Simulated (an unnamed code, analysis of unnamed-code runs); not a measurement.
## A hop of P in CaZn2P2 (P-3m1), charge +3

How high is the barrier when P changes place in CaZn2P2 (P-3m1)? The case: V_P hop (4.2 Å), charge +3, in a cell of 40 host atoms with 1 P taken out.

Method: plane-wave PAW DFT, LDA; nudged elastic band between two relaxed defect structures at fixed charge in a uniform background, in the unnamed code.

Report form: the programs' logs are mostly left out.

## Step 1: The structure

The cell holds 39 atoms: 8 Ca, 16 Zn and 15 P. Cell: a = 7.880 Å, b = 7.880 Å, c = 13.284 Å, α = 90.0°, β = 90.0°, γ = 120.0°. It derives from CaZn2P2 (space group P-3m1). Nearest the centre at fractional (0.500, 0.750, 0.499): Ca25 at 1.97 Å, Ca35 at 1.97 Å, P39 at 2.08 Å, Zn31 at 2.67 Å, Zn17 at 2.69 Å, Ca15 at 3.41 Å, Ca6 at 3.41 Å, P23 at 3.47 Å. The cell carries charge +3.

The cell's shortest repeat is 7.9 Å.

## Step 2: Relaxation of the start point, charge +3

A barrier is counted from a minimum, so both ends are relaxed first. Small random displacements break the symmetry of the ideal sites, so that the defect can distort if it gains by it. The charge of +3 is set by the electron count, and a uniform background keeps the cell neutral. A width of 0.01 eV lets levels that lie close at the Fermi energy share an electron.

A first try with fixed occupations did not converge, so this run has a small smearing.

Input file qp3.start_smeared/input.yaml:

```yaml
crystal:
  lattice:
    - [7.88024454, 6.0e-08, 0.0]
    - [-3.94012232, 6.82449193, 0.0]
    - [0.0, 0.0, 13.28416606]
  atoms:
    - { symbol: Ca, position: [0.0, 0.0, 0.0] }
    - { symbol: Zn, position: [0.16666667, 0.33333333, 0.3170457] }
    - { symbol: Zn, position: [0.33333333, 0.16666667, 0.1829543] }
    - { symbol: P, position: [0.33333333, 0.16666667, 0.36951908] }
    - { symbol: P, position: [0.16666667, 0.33333333, 0.13048092] }
    - { symbol: Ca, position: [0.0, 0.0, 0.5] }
    - { symbol: Zn, position: [0.16666667, 0.33333333, 0.8170457] }
    - { symbol: Zn, position: [0.33333333, 0.16666667, 0.6829543] }
    - { symbol: P, position: [0.33333333, 0.16666667, 0.86951908] }
    - { symbol: P, position: [0.16666667, 0.33333333, 0.63048092] }
    - { symbol: Ca, position: [0.0, 0.5, 0.0] }
    - { symbol: Zn, position: [0.16666667, 0.83333333, 0.3170457] }
    - { symbol: Zn, position: [0.33333333, 0.66666667, 0.1829543] }
    - { symbol: P, position: [0.16666667, 0.83333333, 0.13048092] }
    - { symbol: Ca, position: [0.0, 0.5, 0.5] }
    - { symbol: Zn, position: [0.16666667, 0.83333333, 0.8170457] }
    - { symbol: Zn, position: [0.33333333, 0.66666667, 0.6829543] }
    - { symbol: P, position: [0.33333333, 0.66666667, 0.86951908] }
    - { symbol: P, position: [0.16666667, 0.83333333, 0.63048092] }
    - { symbol: Ca, position: [0.5, 0.0, 0.0] }
    - { symbol: Zn, position: [0.66666667, 0.33333333, 0.3170457] }
    - { symbol: Zn, position: [0.83333333, 0.16666667, 0.1829543] }
    - { symbol: P, position: [0.83333333, 0.16666667, 0.36951908] }
    - { symbol: P, position: [0.66666667, 0.33333333, 0.13048092] }
    - { symbol: Ca, position: [0.5, 0.0, 0.5] }
    - { symbol: Zn, position: [0.66666667, 0.33333333, 0.8170457] }
    - { symbol: Zn, position: [0.83333333, 0.16666667, 0.6829543] }
    - { symbol: P, position: [0.83333333, 0.16666667, 0.86951908] }
    - { symbol: P, position: [0.66666667, 0.33333333, 0.63048092] }
    - { symbol: Ca, position: [0.5, 0.5, 0.0] }
    - { symbol: Zn, position: [0.66666667, 0.83333333, 0.3170457] }
    - { symbol: Zn, position: [0.83333333, 0.66666667, 0.1829543] }
    - { symbol: P, position: [0.83333333, 0.66666667, 0.36951908] }
    - { symbol: P, position: [0.66666667, 0.83333333, 0.13048092] }
    - { symbol: Ca, position: [0.5, 0.5, 0.5] }
    - { symbol: Zn, position: [0.66666667, 0.83333333, 0.8170457] }
    - { symbol: Zn, position: [0.83333333, 0.66666667, 0.6829543] }
    - { symbol: P, position: [0.83333333, 0.66666667, 0.86951908] }
    - { symbol: P, position: [0.66666667, 0.83333333, 0.63048092] }
total_charge: 3
basis:
  ecutwfc: 420
  xc_grid: 2
hamiltonian:
  xc: lda
kpoints:
  mp_grid: { grid: [1, 1, 1] }
scf:
  occupations: { method: fermi_dirac, width: 0.01 }
  max_iter: 60
output:
  forces: true
relax:
  f_tol: 0.02
  max_steps: 70
  random_displacement: { amplitude: 0.03, seed: 739 }
```

Started as:

```sh
$ dft run input.yaml --threads 4 --pin off --max-ram 7536MiB --backend cpu --events-out ev --progress --plain --runs-dir out
```

Elapsed: 20 s, on 4 threads of Arm Neoverse V2, shared host; peak memory 0.75 GiB.

Step by step:

| step | energy less that of the first step (eV) | largest force component (eV/Å) |
| --- | --- | --- |
| 1 | 0.0000 | 0.5788 |
| 2 | -0.2547 | 0.6047 |
| 3 | -0.4668 | 0.2553 |
| 4 | -0.4861 | 0.1414 |
| 5 | -0.5120 | 0.0410 |
| 6 | -0.5140 | 0.0137 |

The atoms that moved most (Å, from the sites as typed, ahead of the random displacement, the mean shift of all atoms taken out):

| atom | dx | dy | dz | length |
| --- | --- | --- | --- | --- |
| Zn13 | 0.000 | -0.001 | 0.225 | 0.225 |
| P24 | 0.000 | 0.003 | -0.140 | 0.140 |
| Zn21 | 0.001 | 0.000 | -0.126 | 0.126 |
| Zn36 | 0.011 | 0.009 | -0.115 | 0.115 |
| Zn16 | -0.008 | 0.008 | -0.114 | 0.115 |
| Zn7 | 0.001 | -0.007 | -0.113 | 0.113 |
| Ca15 | -0.066 | -0.039 | 0.082 | 0.112 |
| Ca25 | 0.000 | 0.076 | 0.082 | 0.111 |

The relaxed structure:

```xyz
39
Lattice="7.8802 0.0000 0.0000 -3.9401 6.8245 0.0000 0.0000 0.0000 13.2842" Properties=species:S:1:pos:R:3 pbc="T T T"
Ca    0.0007    0.0006    0.0905
Zn    0.0015    2.2888    4.1438
Zn    1.9635    1.1331    2.4919
P     1.9794    1.1433    4.9215
P     0.0013    2.3236    1.6947
Ca    0.0008    0.0006    6.5710
Zn    0.0022    2.2701   10.7386
Zn    1.9521    1.1276    9.1525
P     1.9452    1.1254   11.6028
P     0.0006    2.2797    8.2680
Ca   -1.9472    3.4276    0.0155
Zn   -1.9577    5.6815    4.1443
Zn    0.0010    4.5500    2.6536
P    -1.9263    5.6653    1.6951
Ca   -2.0346    3.3750    6.7224
Zn   -1.9773    5.6969   10.7377
Zn    0.0000    4.5498    9.1114
P     0.0019    4.5548   11.5231
P    -1.9639    5.6851    8.2661
Ca    3.9410   -0.0210    0.0165
Zn    3.9420    2.2768    4.0836
Zn    5.9185    1.1333    2.4904
P     5.9034    1.1433    4.9210
P     3.9414    2.2794    1.5916
Ca    3.9414    0.0774    6.7218
Zn    3.9418    2.2787   10.8665
Zn    5.9273    1.1280    9.1528
P     5.9370    1.1260   11.6025
P     3.9403    2.2756    8.3898
Ca    1.9495    3.4273    0.0152
Zn    1.9626    5.6828    4.1428
Zn    3.9410    4.5597    2.4913
P     3.9412    4.5406    4.9223
P     1.9283    5.6650    1.6938
Ca    2.0359    3.3756    6.7221
Zn    1.9823    5.6975   10.7371
Zn    3.9402    4.5709    9.1512
P     3.9415    4.5800   11.6008
P     1.9655    5.6852    8.2662
```

Neighbours of P39 at the end:

| atom | distance (Å) |
| --- | --- |
| Zn17 | 2.422 |
| Zn37 | 2.434 |
| Zn27 | 2.435 |
| Zn36 | 2.471 |
| Ca35 | 2.779 |
| Ca25 | 2.779 |
| Ca6 | 2.842 |
| P19 | 3.929 |
| P10 | 3.932 |
| P29 | 3.942 |
| P18 | 3.967 |

This step gave:

```yaml
free_energy: -77051.4418 eV
smearing_term_ts: 0.02769 eV
largest_move_from_the_ideal_geometry_of_this_structure_a_common_shift_of_the_far_atoms_taken_out: 0.2139 Å
```

The relaxation gained 0.514 eV and ended with a largest force component of 0.014 eV/Å.

## Step 3: Relaxation of the end point, charge +3

The end point is relaxed in the same cell and settings, so that the two energies compare.

Input file qp3.end/input.yaml:

```yaml
crystal:
  lattice:
    - [7.88024454, 6.0e-08, 0.0]
    - [-3.94012232, 6.82449193, 0.0]
    - [0.0, 0.0, 13.28416606]
  atoms:
    - { symbol: Ca, position: [0.0, 0.0, 0.0] }
    - { symbol: Zn, position: [0.16666667, 0.33333333, 0.3170457] }
[... 3 atom lines left out ...]
    - { symbol: Ca, position: [0.0, 0.0, 0.5] }
[... 3 atom lines left out ...]
    - { symbol: P, position: [0.16666667, 0.33333333, 0.63048092] }
[... 1 atom line left out ...]
    - { symbol: Zn, position: [0.16666667, 0.83333333, 0.3170457] }
[... 2 atom lines left out ...]
    - { symbol: Ca, position: [0.0, 0.5, 0.5] }
[... 1 atom line left out ...]
    - { symbol: Zn, position: [0.33333333, 0.66666667, 0.6829543] }
[... 1 atom line left out ...]
    - { symbol: P, position: [0.16666667, 0.83333333, 0.63048092] }
[... 3 atom lines left out ...]
    - { symbol: P, position: [0.83333333, 0.16666667, 0.36951908] }
[... 1 atom line left out ...]
    - { symbol: Ca, position: [0.5, 0.0, 0.5] }
[... 5 atom lines left out ...]
    - { symbol: Zn, position: [0.66666667, 0.83333333, 0.3170457] }
[... 1 atom line left out ...]
    - { symbol: P, position: [0.83333333, 0.66666667, 0.36951908] }
[... 1 atom line left out ...]
    - { symbol: Ca, position: [0.5, 0.5, 0.5] }
[... 3 atom lines left out ...]
    - { symbol: P, position: [0.333333, 0.666667, 0.368125] }
total_charge: 3
basis:
  ecutwfc: 420
  xc_grid: 2
hamiltonian:
  xc: lda
kpoints:
  mp_grid: { grid: [1, 1, 1] }
scf:
  occupations: { method: fermi_dirac, width: 0.01 }
  max_iter: 60
output:
  forces: true
relax:
  f_tol: 0.02
  max_steps: 70
  random_displacement: { amplitude: 0.03, seed: 739 }
```

It took 18 s on 4 threads; peak memory 0.75 GiB; 64 s of CPU time.

Step by step:

| step | energy less that of the first step (eV) | largest force component (eV/Å) |
| --- | --- | --- |
| 1 | 0.0000 | 0.5792 |
| 2 | -0.2617 | 0.5241 |
| 3 | -0.4891 | 0.2267 |
| 4 | -0.5343 | 0.0373 |
| 5 | -0.5372 | 0.0199 |

The atoms that moved most (Å, from the sites as typed, ahead of the random displacement, the mean shift of all atoms taken out):

| atom | dx | dy | dz | length |
| --- | --- | --- | --- | --- |
| Zn36 | 0.000 | 0.005 | -0.231 | 0.231 |
| P9 | 0.000 | -0.003 | 0.128 | 0.128 |
| P39 | 0.008 | 0.003 | 0.124 | 0.124 |
| Zn8 | 0.000 | 0.001 | 0.120 | 0.120 |
| Zn32 | 0.009 | -0.012 | 0.112 | 0.113 |
| Ca35 | 0.001 | -0.078 | -0.082 | 0.113 |
| Zn13 | -0.010 | -0.011 | 0.111 | 0.112 |
| Ca6 | 0.065 | 0.037 | -0.080 | 0.110 |

Neighbours of P39 at the end:

| atom | distance (Å) |
| --- | --- |
| Zn31 | 2.423 |
| Zn12 | 2.432 |
| Zn2 | 2.435 |
| Zn13 | 2.472 |
| Ca25 | 2.780 |
| Ca35 | 2.781 |
| Ca15 | 2.840 |
| P33 | 3.926 |
| P23 | 3.929 |
| P4 | 3.941 |
| P34 | 3.972 |

Numbers from this step:

```
free energy                                                                                       : -77051.4416 eV
smearing term TS                                                                                  : 0.02759 eV
largest move from the ideal geometry of this structure, a common shift of the far atoms taken out : 0.2250 Å
```

The relaxation gained 0.537 eV and ended with a largest force component of 0.020 eV/Å. The end lies within 1 meV of the start.

## Step 4: Nudged elastic band, charge +3

5 movable images are laid between the ends on a pair-potential path, which keeps atoms from colliding in the first guess. Each image feels the true force across the path and a spring force along it. The highest image is set to climb to the top of the path.

This step: plane-wave PAW DFT, LDA; nudged elastic band between two relaxed defect structures at fixed charge in a uniform background.

Input file qp3.neb/input.yaml:

```yaml
crystal:
  lattice:
    - [7.88024454, 6.0e-08, 0.0]
    - [-3.94012232, 6.82449193, 0.0]
    - [0.0, 0.0, 13.28416606]
  atoms:
    - { symbol: Ca, position: [0.00012674, 8.836e-05, 0.006815] }
    - { symbol: Zn, position: [0.16788263, 0.33538066, 0.31193514] }
    - { symbol: Zn, position: [0.33218647, 0.16603592, 0.1875817] }
    - { symbol: P, position: [0.33494602, 0.16752569, 0.37047749] }
    - { symbol: P, position: [0.17039598, 0.34047469, 0.1275742] }
    - { symbol: Ca, position: [0.00013723, 8.353e-05, 0.49465157] }
    - { symbol: Zn, position: [0.16659325, 0.33263912, 0.80837727] }
    - { symbol: Zn, position: [0.3303347, 0.1652258, 0.68897773] }
    - { symbol: P, position: [0.32929895, 0.16490463, 0.87343361] }
    - { symbol: P, position: [0.16710351, 0.3340441, 0.62239217] }
    - { symbol: Ca, position: [0.00402487, 0.50224433, 0.00117013] }
    - { symbol: Zn, position: [0.16782881, 0.83252108, 0.31197083] }
    - { symbol: Zn, position: [0.33348568, 0.66671049, 0.19975373] }
    - { symbol: P, position: [0.17062638, 0.8301354, 0.12760116] }
    - { symbol: Ca, position: [-0.01091671, 0.49454001, 0.50604394] }
    - { symbol: Zn, position: [0.16646531, 0.83477634, 0.80830714] }
    - { symbol: Zn, position: [0.33334285, 0.66668364, 0.68588532] }
    - { symbol: P, position: [0.33394563, 0.66741696, 0.86742797] }
    - { symbol: P, position: [0.16730172, 0.83304219, 0.62225532] }
    - { symbol: Ca, position: [0.49857348, -0.00308039, 0.00124209] }
    - { symbol: Zn, position: [0.66704831, 0.33362135, 0.3074024] }
    - { symbol: Zn, position: [0.83408752, 0.16606858, 0.18747388] }
    - { symbol: P, position: [0.83289881, 0.16752269, 0.37043902] }
    - { symbol: P, position: [0.667164, 0.33400072, 0.11981387] }
    - { symbol: Ca, position: [0.50583033, 0.01134688, 0.50599795] }
    - { symbol: Zn, position: [0.66715736, 0.33389886, 0.81800221] }
    - { symbol: Zn, position: [0.83481573, 0.16529202, 0.68900094] }
    - { symbol: P, position: [0.83590602, 0.16499872, 0.87340644] }
    - { symbol: P, position: [0.66674493, 0.33344072, 0.63156589] }
    - { symbol: Ca, position: [0.49848949, 0.50220049, 0.00114472] }
    - { symbol: Zn, position: [0.66540325, 0.83270676, 0.31186249] }
    - { symbol: Zn, position: [0.83417903, 0.66813274, 0.1875397] }
    - { symbol: P, position: [0.83280456, 0.66533692, 0.37053901] }
    - { symbol: P, position: [0.65974698, 0.83009189, 0.12750794] }
    - { symbol: Ca, position: [0.50566421, 0.49462452, 0.50602071] }
    - { symbol: Zn, position: [0.66897801, 0.83486194, 0.80826139] }
    - { symbol: Zn, position: [0.83490108, 0.66977418, 0.6888839] }
    - { symbol: P, position: [0.83573356, 0.67111255, 0.87328136] }
    - { symbol: P, position: [0.66595121, 0.83306113, 0.62225755] }
total_charge: 3
basis:
  ecutwfc: 420
  xc_grid: 2
hamiltonian:
  xc: lda
kpoints:
  mp_grid: { grid: [1, 1, 1] }
scf:
  occupations: { method: fermi_dirac, width: 0.01 }
  max_iter: 60
output:
  forces: true
neb:
  images: 5
  f_tol: 0.05
  climbing: true
  initial_path: idpp
  max_iterations: 45
  order_check: false
  final_atoms:
    - { symbol: Ca, position: [-0.00332646, -0.00138232, -0.00172864] }
    - { symbol: Zn, position: [0.16541751, 0.33493526, 0.31082803] }
[... 3 atom lines left out ...]
    - { symbol: Ca, position: [0.01114113, 0.00581663, 0.4937308] }
[... 3 atom lines left out ...]
    - { symbol: P, position: [0.16766851, 0.3334314, 0.6290856] }
[... 4 atom lines left out ...]
    - { symbol: Ca, position: [0.00032867, 0.50061301, 0.5043936] }
[... 1 atom line left out ...]
    - { symbol: Zn, position: [0.33509442, 0.66833171, 0.68777674] }
[... 1 atom line left out ...]
    - { symbol: P, position: [0.16724978, 0.83492541, 0.62912894] }
[... 3 atom lines left out ...]
    - { symbol: P, position: [0.83310817, 0.16633282, 0.37721148] }
[... 1 atom line left out ...]
    - { symbol: Ca, position: [0.49479606, 0.00562794, 0.49374909] }
[... 5 atom lines left out ...]
    - { symbol: Zn, position: [0.66704616, 0.83375399, 0.3130558] }
[... 1 atom line left out ...]
    - { symbol: P, position: [0.83298819, 0.66767687, 0.37720295] }
[... 1 atom line left out ...]
    - { symbol: Ca, position: [0.49455248, 0.48886827, 0.49360379] }
[... 3 atom lines left out ...]
    - { symbol: P, position: [0.33473191, 0.66748958, 0.37718089] }
```

Wall time 4.7 min (4 threads); peak memory 2.3 GiB; 12 min of CPU time.

Images along the path:

| image | path (Å) | energy (eV) | P39: x, y, z (Å) |
| --- | --- | --- | --- |
| 0 | 0.000 | 0.0000 | 1.965, 5.685, 8.266 |
| 1 | 0.856 | 0.3019 | 1.799, 5.581, 7.788 |
| 2 | 1.713 | 1.1093 | 1.485, 5.380, 7.183 |
| 3 | 2.572 | 1.6508 | 0.983, 5.120, 6.641 |
| 4 | 3.435 | 1.1058 | 0.476, 4.858, 6.099 |
| 5 | 4.295 | 0.2989 | 0.167, 4.659, 5.491 |
| 6 | 5.155 | 0.0003 | 0.008, 4.555, 5.011 |

Read from the output:

* free energy: -77049.7911 eV
* barrier forward: 1.651 eV
* barrier backward: 1.650 eV
* end less start: 2.79e-4 eV
* hop length: 3.963 Å

Track of the atom that was set to move:

| image | x (Å) | y (Å) | z (Å) | nearest neighbour | distance (Å) |
| --- | --- | --- | --- | --- | --- |
| 0 | 1.965 | 5.685 | 8.266 | Zn | 2.422 |
| 1 | 1.799 | 5.581 | 7.788 | Zn | 2.381 |
| 2 | 1.485 | 5.38 | 7.183 | Zn | 2.369 |
| 3 | 0.983 | 5.12 | 6.641 | Ca | 2.493 |
| 4 | 0.476 | 4.858 | 6.099 | Zn | 2.378 |
| 5 | 0.167 | 4.659 | 5.491 | Zn | 2.383 |
| 6 | 0.008 | 4.555 | 5.011 | Zn | 2.423 |

The band met its tolerance of 0.05 eV/Å after 11 iterations, with image 3 on top (the start counts as 0). P39, which moves farthest between the ends, has 4 Zn at 2.42 to 2.47 Å and 2 Ca at 2.78 Å nearest at the start and 2 Ca at 2.49 Å and 2 Zn at 2.49 Å at the top.

## Step 5: Band with another choice: a misspelt key

This step: plane-wave PAW DFT, LDA; nudged elastic band between two relaxed defect structures at fixed charge in a uniform background.

qp3.try0/input.yaml, as its differences from qp3.neb/input.yaml of step 4:

```diff
@@ -63,3 +63,3 @@
   initial_path: idpp
-  max_iterations: 45
+  max_iterations: 30
   order_check: false
@@ -90 +90,2 @@
     - { symbol: P, position: [0.33473191, 0.66748958, 0.37718089] }
+  climb: 5
```

Elapsed: 0.01 s, on 4 threads; peak memory 0.06 GiB.

The input was rejected at the start.

The program's message: “Error: YAML parse error: error: line 106 column 3: unknown field `climb`, expected one of images, spring, climbing, order_check, relax_end_points, f_tol, exx_force_gate, max_iterations, max_displaceme …”

A key was misspelt on purpose.

What was changed: a misspelt key.

Cause: the input holds a name that the program doesn't know. Fix: use the program's own name.

## Step 6: Summary of results

```json
{
 "barrier forward": "1.65 eV",
 "barrier backward": "1.65 eV",
 "end less start": "0.00 eV",
 "hop length": "3.96 Å",
 "band iterations, as the log counts them": "11"
}
```

What this shows: The top of the band lies 1.65 eV above the start and 1.65 eV above the end, which are alike in energy and neighbours. At an end point levels at the Fermi energy are partly filled, so the charge state there isn't a clean one. With an assumed prefactor of 1e13 per second it gives one hop a second along this one path at about 640 K; whether such hops link up through the crystal wasn't checked. The order of the top as a saddle was not checked for all atoms, so a bent path could be lower. No image-charge correction is applied; it largely cancels along a path if the charge stays localised alike. Keep in mind: sampling at the zone centre alone can move energies of charged and open-shell states by tenths of an eV or more in cells of this size; periodic copies of the defect are only 7.9 Å apart.

[Logs are printed without paths, hosts, clocks, repeated set-up lines and the standing remarks that a program may print on its own settings, such as how far it seeks lower states.]

[Hosts, paths, dates, database ids (printed as entryN), source tags and the programs' standing remarks are cut or masked in the printed files.]
